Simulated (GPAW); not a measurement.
```
! title: Dielectric function and optical constants of BN
! method: DFT, PBE, plane-wave PAW (GPAW data sets), scalar-relativistic, RPA, optical limit (and 2 further levels or steps)
! program: GPAW 26.7.0
! settings of one run: response mesh 15×15×5, line width 0.15 eV, local field cutoff 50 eV, cutoff 500 eV, RPA kernel
! cost: 3 runs, 2.2 min in all on 1 thread of Arm Neoverse N1, shared host (the runs of this entry)
! notes: The database entry behind the starting cell differs from later determinations by our own check (about 0.3 % short, minor phase). Excitons and phonon-assisted transitions are missing; PBE gaps are as a rule too small, which pulls the onset down and ε∞ up.
! electronic dielectric constant ε∞, mean over x, y and z (by symmetry where fewer were run) (RPA): 3.93
! main peak of Im epsilon, first axis: 5.88 eV
! centre of weight of the strongest loss peak in the window, first axis: 8.03 eV
CELL_PARAMETERS angstrom
2.49824 0.00000 0.00000
-1.24912 2.16354 0.00000
0.00000 0.00000 6.63570
ATOMIC_POSITIONS crystal
N 0.66667 0.33333 0.25000
N 0.33333 0.66667 0.75000
B 0.66667 0.33333 0.75000
B 0.33333 0.66667 0.25000
```

[Machine, clock and banner lines and Python warnings are left out of the logs.]

[Logs are printed without paths, hosts, clocks, repeated set-up lines and the standing remarks that a program may print on its own settings, such as how far it seeks lower states.]

[Hosts, paths, dates, database ids (printed as entryN), source tags and the programs' standing remarks are cut or masked in the printed files.]
